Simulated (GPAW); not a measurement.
# SnS: G0W0 on several meshes in GPAW

Aim: the GW shift of SnS against the k mesh.

Method: PBE and many-body steps on it, plane waves, in GPAW 26.7.0.

### 1. Starting point

The cell holds 4 atoms: 2 Sn and 2 S. Its edges and angles: a = 3.987 Å, b = 4.334 Å, c = 13.900 Å, α = 90.0°, β = 90.0°, γ = 90.0°. It derives from SnS. Vacuum lies along c.

Structure file:

```xyz
4
Lattice="3.9870 0.0000 0.0000 0.0000 4.3340 0.0000 0.0000 0.0000 13.9000" Properties=species:S:1:pos:R:3
Sn    0.9968    1.6478    5.4873
Sn    2.9903    3.8148    8.4127
S     0.9968    2.0773    8.0790
S     2.9903    4.2443    5.8210
```

### 2. Empty states on the mesh, 6×4×1 mesh, 263 bands

This step: GPAW 26.7.0; DFT, PBE, plane waves, PAW.

The sums over transitions need many empty states on a uniform mesh; this step solves for them.

The input, run.py:

```python
import json
import numpy as np
from gpaw.mpi import world
from gpaw import GPAW

calc = GPAW('gs.gpw').fixed_density(kpts={'size': (6, 4, 1), 'gamma': True},
    nbands=306,
    convergence={'bands': 263},
    update_fermi_level=True,
    txt='nscf.txt')
calc.write('full.gpw', mode='all')
res = {}
kpts = calc.get_ibz_k_points()
res['kpts'] = kpts
res['eigenvalues'] = [calc.get_eigenvalues(kpt=k) for k in range(len(kpts))]
res['n_electrons'] = calc.get_number_of_electrons()

if world.rank == 0:
    with open('result.json', 'w') as f:
        json.dump(res, f, default=lambda x: x.tolist())
```

Command:

```sh
mpirun -n 8 gpaw python run.py
```

Numbers of over 12 decimals in the logs are rounded to 6 here.

Output:

```text
Diagonalizing LCAO Hamiltonian
Converting LCAO to pw mode
convergence criteria:
- Maximum integral of absolute [eigenst]ate change: 4e-08 eV^2 / valence electron
maximum number of iterations: 100

SCF iterations
|iter     |     time |      energy | eigst |  dens |
|iter:   1|  |             | +4.26 |       |
|iter:   2|  |             | +3.07 |       |
|iter:   3|  |             | +1.97 |       |
[...]
|iter:  16|  |             | -7.11 |       |
|iter:  17|  |             | -7.29 |       |
|iter:  18|  |             | -7.60c|       |
SCF steps: 18
  __  _  _
 | _ |_)|_||  |
 |__||  | ||/\| - 26.7.0

Input parameters:
  mode=PW(ecut=450.000000),
  convergence={'bands': 263},
  gpts=array([20, 24, 70]),
  kpts=MonkhorstPack(size=(6, 4, 1), gamma=True),
  maxiter=100,
  nbands=306,
  occupations=Occupations(name='fermi-dirac', width=0.001, fixmagmom=False),
  parallel={},
  xc=XC(name='PBE')
# Writing to full.gpw (mode='all')
  [... matrices ...]

timing:  # [seconds]
  Total: 0.586  # ━━━━━━━━━━━━━━━━━━━━━━━━━━━━━━━━━━━━━━━━━━━━━━━━━━━━━━━━━━━
```

Run time: 4 min. Hardware: 8 MPI ranks of Arm Neoverse V1, shared host; peak memory 2.5 GiB.

This step gave:

```
gap                                                           : 1.639 eV
k of the valence top                                          : 0, 0, 0
k of the conduction bottom                                    : 0, 0, 0
least direct gap                                              : 1.639 eV
k points computed                                             : 14
lowest point of the top converged band, above the valence top : 56.0822 eV
```

On this mesh the gap is 1.639 eV.

### 3. 6×4×1

Now the one-shot GW correction: screening in the RPA, then the self-energy of the levels asked for.

This step: G0W0 on PBE, plane waves, PAW.

The input, run.py:

```python
import json
import numpy as np
from gpaw.mpi import world
from gpaw.response.g0w0 import G0W0

gw = G0W0('full.gpw',
    filename='gw',
    kpts=[0],
    bands=(18, 22),
    ecut=36,
    nbands=117,
    truncation='2D',
    integrate_gamma='sphere',
    q0_correction=True,
    frequencies={'type': 'nonlinear', 'domega0': 0.15, 'omega2': 15.0},
    eta=0.1,
    nblocksmax=True)
gw.calculate()
res = {mode: {k: v for k, v in r.items() if k != 'sigma_eskwn'}
       for mode, r in gw.all_results.items()}

if world.rank == 0:
    with open('result.json', 'w') as f:
        json.dump(res, f, default=lambda x: x.tolist())
```

Command:

```sh
mpirun -n 8 gpaw python run.py
```

Output:

```text
Using integrator: PointIntegrator
NonLinearFrequencyDescriptor(from 0.000 to 52.615 eV, 144 points)
Nonperiodic BCs:  [False False  True]
Using integrator: PointIntegrator
NonLinearFrequencyDescriptor(from 0.000 to 52.615 eV, 144 points)
Nonperiodic BCs:  [False False  True]
Applying analytical 2D correction to W:
    Evaluating Gamma point contribution to W on a 19x27x1 grid
  ___  _ _ _
 |   || | | |
 | | || | | |
 |__ ||_____|
 |___|

BZ k-points: Symmetries present (total): 1

  [... matrices ...]
24 k-points: 6 x 4 x 1 Monkhorst-Pack grid + [1/12,1/8,0.000000]
14 k-points in the irreducible part of the Brillouin zone
       k-points in crystal coordinates                weights
   0:     0.00000000    0.00000000    0.00000000          1/24
   1:     0.00000000    0.25000000    0.00000000          2/24
   2:     0.00000000    0.50000000    0.00000000          1/24
   3:     0.16666667   -0.25000000    0.00000000          2/24
   4:     0.16666667    0.00000000    0.00000000          2/24
   5:     0.16666667    0.25000000    0.00000000          2/24
   6:     0.16666667    0.50000000    0.00000000          2/24
   7:     0.33333333   -0.25000000    0.00000000          2/24
   8:     0.33333333    0.00000000    0.00000000          2/24
   9:     0.33333333    0.25000000    0.00000000          2/24
          ...
  13:     0.50000000    0.50000000    0.00000000          1/24

Distributing spins, k-points and bands (1 x 1 x 4) over 1 process
Number of blocks: 8

Quasi particle states:
k-points (IBZ indices): [0]
Band range: (18, 22)
  [... matrices ...]
Computational parameters:
Plane wave cut-off: 36 eV
Number of bands: 117
Coulomb cutoff: 2D
Broadening: 0.1 eV

fxc modes: GW
Kernel: RPA
Using full-frequency real axis integration
Summing all q:

Calculating screened Coulomb potential
2D Coulomb truncation
NonLinearFrequencyDescriptor(from 0.000 to 52.615 eV, 144 points)
Removing empty qpoint cache files...

Calculating chi0 body with:
    Ground state adapter containing:
    Number of spins: 1
    Number of kpoints: 24
    Number of irreducible kpoints: 14
    Number of completely occupied states: 20
    Number of partially occupied states: 20
    Occupied states memory: 10.25390625 M / cpu

    Linear response parametrization:
    q_c: [1.3877787807814457e-17, 0.0, 0.0]
    Number of frequency points: 144
    Planewave cutoff: 36.0
    Number of bands: 117
    Number of planewaves: 103
    Broadening (eta): 0.1
    comm.size: 8
    kncomm.size: 1
    blockcomm.size: 8

    Memory estimate of potentially large arrays:
        chi0_wGG: 2.913849 M / cpu
Integrating chi0 body.

Symmetries of q_c:
    Direct symmetries (Uq -> q): 1
    Indirect symmetries (TUq -> q): 1
In total 2 allowed symmetries.

  [... matrices ...]
14 groups of equivalent kpoints. 41.666667% reduction.

Integral kind: spectral function
Integrating chi0 head and wings.

Symmetries of q_c:
    Direct symmetries (Uq -> q): 1
    Indirect symmetries (TUq -> q): 1
In total 2 allowed symmetries.

  [... matrices ...]
14 groups of equivalent kpoints. 41.666667% reduction.

Integral kind: spectral function wings

Calculating chi0 body with:
    Ground state adapter containing:
    Number of spins: 1
    Number of kpoints: 24
    Number of irreducible kpoints: 14
    Number of completely occupied states: 20
    Number of partially occupied states: 20
    Occupied states memory: 10.25390625 M / cpu

[... the further q-points ...]

Results:
f:      Occupation numbers
eps:     KS-eigenvalues [eV]
vxc:     KS vxc [eV]
exx:     Exact exchange [eV]
sigma:   Self-energies [eV]
dsigma:  Self-energy derivatives
Z:       Renormalization factors
qp:      QP-energies [eV]

k-point 0 (0): (0.000, 0.000, 0.000)                GW
band       f     eps     vxc     exx   sigma  dsigma       Z      qp
                                                                   GW
  18   1.000  -2.200 -13.768 -16.635   2.466  -0.411   0.709  -2.484
  19   1.000  -0.567 -15.103 -17.066   1.805  -0.355   0.738  -0.684
  20   0.000   1.072  -8.963  -5.601  -2.467  -0.292   0.774   1.765
  21   0.000   2.735 -10.677  -6.519  -3.091  -0.318   0.758   3.544
```

The job ended after 2.7 min (8 MPI ranks; peak memory 2.8 GiB; 16 min of CPU time).

Numbers from this step:

| Item | Value |
| --- | --- |
| G0W0 gap on the points computed | 2.449 eV |
| least direct G0W0 gap on the computed points | 2.449 eV |
| Z at the valence top | 0.7382 |
| Z at the conduction bottom | 0.7738 |
| starting gap on the mesh | 1.639 eV |
| k of the valence top | 0, 0, 0 |
| k of the conduction bottom | 0, 0, 0 |

The gap on the mesh goes from 1.64 eV to 2.45 eV, a correction of +0.81 eV.

### 4. Empty states on the mesh, 4×4×1 mesh, 127 bands

This step: DFT, PBE, plane waves, PAW.

The input, run.py:

```python
import json
import numpy as np
from gpaw.mpi import world
from gpaw import GPAW

calc = GPAW('gs.gpw').fixed_density(kpts={'size': (4, 4, 1), 'gamma': True},
    nbands=148,
    convergence={'bands': 127},
    update_fermi_level=True,
    txt='nscf.txt')
calc.write('full.gpw', mode='all')
res = {}
kpts = calc.get_ibz_k_points()
res['kpts'] = kpts
res['eigenvalues'] = [calc.get_eigenvalues(kpt=k) for k in range(len(kpts))]
res['n_electrons'] = calc.get_number_of_electrons()

if world.rank == 0:
    with open('result.json', 'w') as f:
        json.dump(res, f, default=lambda x: x.tolist())
```

Command:

```sh
mpirun -n 8 gpaw python run.py
```

Output:

```text
Diagonalizing LCAO Hamiltonian
Converting LCAO to pw mode
convergence criteria:
- Maximum integral of absolute [eigenst]ate change: 4e-08 eV^2 / valence electron
maximum number of iterations: 100

SCF iterations
|iter     |     time |      energy | eigst |  dens |
|iter:   1|  |             | +3.83 |       |
|iter:   2|  |             | +2.55 |       |
|iter:   3|  |             | +1.51 |       |
[...]
|iter:  13|  |             | -6.67 |       |
|iter:  14|  |             | -7.09 |       |
|iter:  15|  |             | -7.47c|       |
SCF steps: 15
  __  _  _
 | _ |_)|_||  |
 |__||  | ||/\| - 26.7.0

Input parameters:
  mode=PW(ecut=450.000000),
  convergence={'bands': 127},
  gpts=array([20, 24, 70]),
  kpts=MonkhorstPack(size=(4, 4, 1), gamma=True),
  maxiter=100,
  nbands=148,
  occupations=Occupations(name='fermi-dirac', width=0.001, fixmagmom=False),
  parallel={},
  xc=XC(name='PBE')
# Writing to full.gpw (mode='all')
  [... matrices ...]

timing:  # [seconds]
  Total: 0.412  # ━━━━━━━━━━━━━━━━━━━━━━━━━━━━━━━━━━━━━━━━━━━━━━━━━━━━━━━━━━━
```

Elapsed: 60 s, on 8 MPI ranks; peak memory 1.5 GiB; 6.9 min of CPU time.

Numbers from this step:

```yaml
gap: 1.639 eV
k_of_the_valence_top: 0, 0, 0
k_of_the_conduction_bottom: 0, 0, 0
least_direct_gap: 1.639 eV
k_points_computed: 10
lowest_point_of_the_top_converged_band_above_the_valence_top: 31.78 eV
```

On this mesh the gap is 1.639 eV.

### 5. 4×4×1

This step: G0W0 on PBE, plane waves, PAW.

The input, run.py:

```python
import json
import numpy as np
from gpaw.mpi import world
from gpaw.response.g0w0 import G0W0

gw = G0W0('full.gpw',
    filename='gw',
    kpts=[0],
    bands=(18, 22),
    ecut=36,
    nbands=117,
    truncation='2D',
    integrate_gamma='sphere',
    q0_correction=True,
    frequencies={'type': 'nonlinear', 'domega0': 0.15, 'omega2': 15.0},
    eta=0.1,
    nblocksmax=True)
gw.calculate()
res = {mode: {k: v for k, v in r.items() if k != 'sigma_eskwn'}
       for mode, r in gw.all_results.items()}

if world.rank == 0:
    with open('result.json', 'w') as f:
        json.dump(res, f, default=lambda x: x.tolist())
```

Command:

```sh
mpirun -n 8 gpaw python run.py
```

Output:

```text
Using integrator: PointIntegrator
NonLinearFrequencyDescriptor(from 0.000 to 52.615 eV, 144 points)
Nonperiodic BCs:  [False False  True]
Using integrator: PointIntegrator
NonLinearFrequencyDescriptor(from 0.000 to 52.615 eV, 144 points)
Nonperiodic BCs:  [False False  True]
Applying analytical 2D correction to W:
    Evaluating Gamma point contribution to W on a 29x27x1 grid
  ___  _ _ _
 |   || | | |
 | | || | | |
 |__ ||_____|
 |___|

BZ k-points: Symmetries present (total): 1

  [... matrices ...]
16 k-points: 4 x 4 x 1 Monkhorst-Pack grid + [1/8,1/8,0.000000]
10 k-points in the irreducible part of the Brillouin zone
       k-points in crystal coordinates                weights
   0:     0.00000000    0.00000000    0.00000000          1/16
   1:     0.00000000    0.25000000    0.00000000          2/16
   2:     0.00000000    0.50000000    0.00000000          1/16
[...]
8:     0.50000000    0.25000000    0.00000000          2/16
   9:     0.50000000    0.50000000    0.00000000          1/16

Distributing spins, k-points and bands (1 x 1 x 4) over 1 process
Number of blocks: 8

Quasi particle states:
k-points (IBZ indices): [0]
Band range: (18, 22)
  [... matrices ...]
Computational parameters:
Plane wave cut-off: 36 eV
Number of bands: 117
Coulomb cutoff: 2D
Broadening: 0.1 eV

fxc modes: GW
Kernel: RPA
Using full-frequency real axis integration
Summing all q:

Calculating screened Coulomb potential
2D Coulomb truncation
NonLinearFrequencyDescriptor(from 0.000 to 52.615 eV, 144 points)
Removing empty qpoint cache files...

Calculating chi0 body with:
    Ground state adapter containing:
    Number of spins: 1
    Number of kpoints: 16
    Number of irreducible kpoints: 10
    Number of completely occupied states: 20
    Number of partially occupied states: 20
    Occupied states memory: 10.25390625 M / cpu

    Linear response parametrization:
    q_c: [0.0, 0.0, 0.0]
    Number of frequency points: 144
    Planewave cutoff: 36.0
    Number of bands: 117
    Number of planewaves: 103
    Broadening (eta): 0.1
    comm.size: 8
    kncomm.size: 1
    blockcomm.size: 8

    Memory estimate of potentially large arrays:
        chi0_wGG: 2.913849 M / cpu
Integrating chi0 body.

Symmetries of q_c:
    Direct symmetries (Uq -> q): 1
    Indirect symmetries (TUq -> q): 1
In total 2 allowed symmetries.

  [... matrices ...]
10 groups of equivalent kpoints. 37.5% reduction.

Integral kind: spectral function
Integrating chi0 head and wings.

Symmetries of q_c:
    Direct symmetries (Uq -> q): 1
    Indirect symmetries (TUq -> q): 1
In total 2 allowed symmetries.

  [... matrices ...]
10 groups of equivalent kpoints. 37.5% reduction.

Integral kind: spectral function wings

Calculating chi0 body with:
    Ground state adapter containing:
    Number of spins: 1
    Number of kpoints: 16
    Number of irreducible kpoints: 10
    Number of completely occupied states: 20
    Number of partially occupied states: 20
    Occupied states memory: 10.25390625 M / cpu

    Linear response parametrization:
[... the further q-points ...]

Results:
f:      Occupation numbers
eps:     KS-eigenvalues [eV]
vxc:     KS vxc [eV]
exx:     Exact exchange [eV]
sigma:   Self-energies [eV]
dsigma:  Self-energy derivatives
Z:       Renormalization factors
qp:      QP-energies [eV]

k-point 0 (0): (0.000, 0.000, 0.000)                GW
band       f     eps     vxc     exx   sigma  dsigma       Z      qp
                                                                   GW
  18   1.000  -2.200 -13.768 -16.627   2.427  -0.407   0.711  -2.507
  19   1.000  -0.567 -15.103 -17.058   1.761  -0.353   0.739  -0.711
  20   0.000   1.072  -8.963  -5.600  -2.444  -0.293   0.773   1.782
  21   0.000   2.735 -10.677  -6.522  -3.084  -0.317   0.759   3.548
```

The job ended after 70 s (8 MPI ranks; peak memory 2.7 GiB).

This step gave:

| Quantity | Value |
| --- | --- |
| G0W0 gap on the points computed | 2.493 eV |
| least direct G0W0 gap on the computed points | 2.493 eV |
| Z at the valence top | 0.7394 |
| Z at the conduction bottom | 0.7733 |
| starting gap on the mesh | 1.639 eV |
| k of the valence top | 0, 0, 0 |
| k of the conduction bottom | 0, 0, 0 |

Against G0W0 in GPAW (6×4×1 mesh, 117 bands, screening to 36 eV, full frequency, Hilbert transform), the gap moves by +0.044 eV.

### 6. The runs together

Times are wall times on 8 MPI ranks of Arm Neoverse V1, shared host. The host was busy with other work, so they are no guide to cost.

```csv
run,mesh,bands,screening cutoff (eV),DFT gap (eV),gap on the mesh (eV),direct (eV),time
6×4×1,6×4×1,117,36,1.639,2.449,2.449,2.7 min
4×4×1,4×4×1,117,36,1.639,2.493,2.493,70 s
```

### 7. Outcome

| Quantity | Value |
| --- | --- |
| 6×4×1 | 2.449 eV |
| 4×4×1 | 2.493 eV |
| known limits | not at the basis limit; no spin-orbit coupling |

4×4×1: +0.044 eV against 6×4×1. Bands and cutoff are finite, so the gap is not at the basis limit. The miss can reach some tenths of an eV and take either sign; the mesh is an error of its own. These stock PAW sets were not made for GW. In the G0W0 runs levels were corrected at 1 k point alone, so a gap called «on the mesh» is the least over those, and an edge elsewhere would be missed. A denser mesh or path gives a starting gap of 1.52 eV: the GW mesh misses a band edge, so its gaps are not the fundamental one. Mesh or cutoff lie under what a gap needs, so these runs test behaviour and cost; their gaps are not to be quoted. The many-body steps are scalar-relativistic: spin-orbit coupling is not in them.

[Paths, hosts, dates, memory and timing lines, banners, echoed tables and standing remarks are left out of the program output.]

[Logs are printed without paths, hosts, clocks, repeated set-up lines and the standing remarks that a program may print on its own settings, such as how far it seeks lower states.]

[Runs of the session that timed out or met a known fault of the program may be left out.]

[Hosts, paths, dates, database ids (printed as entryN), source tags and the programs' standing remarks are cut or masked in the printed files.]
